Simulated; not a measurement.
# Predicting a coupling of LaCrO3 from a short series in U

How does one exchange coupling of LaCrO3 follow the Hubbard U? One row of the series is withheld as a test of the fit.

Method: PBEsol with U = 3.5 eV on Cr d; plane-wave spin-polarised DFT, collinear, default PAW files, exchange couplings from one run's states.

In doubt: warnings of the run leave room for a lower electronic state (in some of the runs), so energies may not be the lowest and differences between runs may mislead.

## 1. The structure

It takes space group Pnma (No. 62, orthorhombic). The conventional cell has a = 5.476 Å, b = 7.758 Å, c = 5.513 Å, α = 90.00°, β = 90.00°, γ = 90.00°. Nearest to La lie 12 O at 2.45 to 3.13 Å. Nearest to Cr lie 6 O at 1.95 to 2.00 Å. Nearest to O lie 2 Cr at 1.97 Å and 4 La at 2.45 to 3.07 Å. Nearest to O lie 2 Cr at 1.95 to 2.00 Å and 4 La at 2.46 to 3.13 Å. Farther neighbours and most contacts between anions are not listed.

## 2. The reference run

Contents of input.yaml:

```yaml
crystal:
  lattice:
    - [5.4759, 0.0, 0.0]
    - [0.0, 7.7585, 0.0]
    - [0.0, 0.0, 5.5133]
  atoms:
    - { symbol: La, position: [0.982, 0.25, 0.5029] }
    - { symbol: La, position: [0.018, 0.75, 0.4971] }
    - { symbol: La, position: [0.518, 0.75, 0.0029] }
    - { symbol: La, position: [0.482, 0.25, 0.9971] }
    - { symbol: Cr, position: [0.0, 0.0, 0.0], spin: 2.3 }
    - { symbol: Cr, position: [0.0, 0.5, 0.0], spin: -2.3 }
    - { symbol: Cr, position: [0.5, 0.0, 0.5], spin: -2.3 }
    - { symbol: Cr, position: [0.5, 0.5, 0.5], spin: 2.3 }
    - { symbol: O, position: [0.5007, 0.25, 0.4406] }
    - { symbol: O, position: [0.4993, 0.75, 0.5594] }
    - { symbol: O, position: [0.9993, 0.75, 0.9406] }
    - { symbol: O, position: [0.0007, 0.25, 0.0594] }
    - { symbol: O, position: [0.7312, 0.0376, 0.7751] }
    - { symbol: O, position: [0.2688, 0.5376, 0.2249] }
    - { symbol: O, position: [0.7688, 0.9624, 0.2751] }
    - { symbol: O, position: [0.2312, 0.4624, 0.7249] }
    - { symbol: O, position: [0.2688, 0.9624, 0.2249] }
    - { symbol: O, position: [0.7312, 0.4624, 0.7751] }
    - { symbol: O, position: [0.2312, 0.0376, 0.7249] }
    - { symbol: O, position: [0.7688, 0.5376, 0.2751] }
magnetization:
  spin_polarized: true
kpoints:
  mp_grid: { grid: [4, 4, 4] }
  band_path:
    path:
      - [0.0, 0.0, 0.0]
      - [0.5, 0.0, 0.0]
      - [0.5, 0.5, 0.0]
      - [0.0, 0.0, 0.0]
      - [0.0, 0.0, 0.5]
      - [0.5, 0.5, 0.5]
      - [0.0, 0.5, 0.0]
    npoints: 11
hamiltonian:
  xc: pbesol
  hubbard:
    sites: [{ species: Cr, l: d, u_eff: 3.5, starting_ns: occupation_matrices }]
scf:
  occupations: { method: fermi_dirac, width: 0.1 }
  lower_state_search: "off"
output:
  write_bands: true
  eigenstates:
    nscf_kmesh: { grid: [6, 4, 6] }
    top_band: c172
    exchange_couplings: { magnetic: [{ species: Cr }] }
checkpoint:
  read: ground.run
```

The run is started by

```
$ dft run input.yaml --threads 32 --pin off --max-ram 143360MiB --backend cuda --events-out ev --progress --plain --runs-dir out
```

Numbers of over 12 decimals in the logs are rounded to 6 here.

What it wrote:

```text
[...]
k-point 29 ↓: bands = ["-59.4351", "-59.4351", "-56.5040", "-56.5040", "-30.9130", "-30.9130", "-30.8994", "-30.8994", "-30.8948", "-30.8948", "-28.0585", "-28.0585", "-28.0267", "-28.0267", "-28.0196", "-28.0196", "-18.1287", "-18.1287", "-18.1275", "-18.1275", "-5.7062", "-5.7062", "-5.6959", "-5.6959", "-4.7790", "-4.7790", "-4.7706", "-4.7706", "-4.2325", "-4.2325", "-4.2234", "-4.2234", "-1.6792", "-1.6792", " [...]
Occupation matrices written to <dir>
[key lines of the parts left out:]
SCF converged after 12 iterations
```

Run time: 32 s. Hardware: 1 × NVIDIA GB200 with 32 threads of Arm Neoverse V2, shared host; peak memory 5.4 GiB; 6.5 min of CPU time.

The state is antiferromagnetic, the couplings are taken by the formula for constrained moments, and E = −Σ J_ij e_i·e_j over ordered pairs of unit vectors. The series follows the Cr–Cr pairs at 3.88 Å that are the strongest in this run (other pairs at that distance have -6.13 to -6.13 meV and are not followed). The other runs read the same saved state with another U_eff and converge it again.

## 3. The series

| U (eV) | J (meV) | mean-field temperature (K) | largest moment (μB) | cheapest rotation on the mesh | gap |
| --- | --- | --- | --- | --- | --- |
| 0 | -12.19 | 497 | 2.16 | not negative | open |
| 2.1 | ? | ? | ? | ? | ? |
| 3.5 | -7.045 | 286 | 2.35 | not negative | open |
| 4.9 | -5.989 | 244 | 2.39 | not negative | open |

The cheapest rotation is the lowest energy of a small turn of the moments; a negative one marks a state that is not the lowest by its couplings. Wanted: J at U = 2.1 eV.

## 4. The fit

As a first guess: antiferromagnetic exchange by virtual hops, direct or through an anion, goes as t²/(U + Δ) in its simplest form, with a hopping t and an offset Δ that U does not change. Then 1/|J| is a straight line in U: 1/|J| = a + b U.

| x = U | y = 1/\|J\| | x − x̄ | y − ȳ | fit |
| --- | --- | --- | --- | --- |
| 0 | 0.08203 | -2.80 | -0.0483 | 0.08190 |
| 3.5 | 0.1419 | 0.700 | 0.0116 | 0.1424 |
| 4.9 | 0.1670 | 2.1 | 0.0367 | 0.1666 |

With x̄ = 2.800 and ȳ = 0.1303, least squares gives b = Σ(x − x̄)(y − ȳ)/Σ(x − x̄)² = 0.01729 and a = ȳ − b x̄ = 0.08190. At x = 2.1 the line gives y = 0.1182, so J = -8.46 meV.

## 5. Results

```
J predicted by the fit                     : -8.46 meV
J of the withheld run                      : -8.58 meV
mean-field temperature of the withheld run : 347 K
largest moment of the withheld run         : 2.29 μB
its cheapest rotation and gap              : not negative, open
```

The fit predicts -8.46 meV, and the withheld run gave -8.58 meV: a miss of 1.4 %. The line holds the rows used within 1 % of J. No offset Δ is read from this fit.

**Limits.** Temperatures are mean-field values for classical spins, which lie above the model's own transition. Against total energies, these couplings put the other orders at 26 meV («antiferro ++−−», self-consistent 24), 37 meV («antiferro q=(1/2,0,0) +−+−+−−+», self-consistent 35), 46 meV («antiferro +−+−», self-consistent 44) and 77 meV («ferro ++++», self-consistent 73) a magnetic atom above «antiferro +−−+» (free energies at a smearing of 0.1 eV; pairs out to 8.7 Å, the last 1 Å of which moves the sums by up to 0.48 meV; q in fractions of the reciprocal vectors of the smallest cell). The cell is a database entry; whether it is the phase that this substance takes at low temperature was not checked, so the results belong to this structure alone. The program's own search for lower states was off in the run that this rests on.

[Logs and program files are shortened in this print: banners, set-up blocks, solver, clock and traceback lines can be left out without a mark of their own.]

[Logs are printed without paths, hosts, clocks, repeated set-up lines and the standing remarks that a program may print on its own settings, such as how far it seeks lower states.]

[Hosts, paths, dates, database ids (printed as entryN), source tags and the programs' standing remarks are cut or masked in the printed files.]

[Where a cell is said to come from a database of computed structures, the database is the Materials Project.]
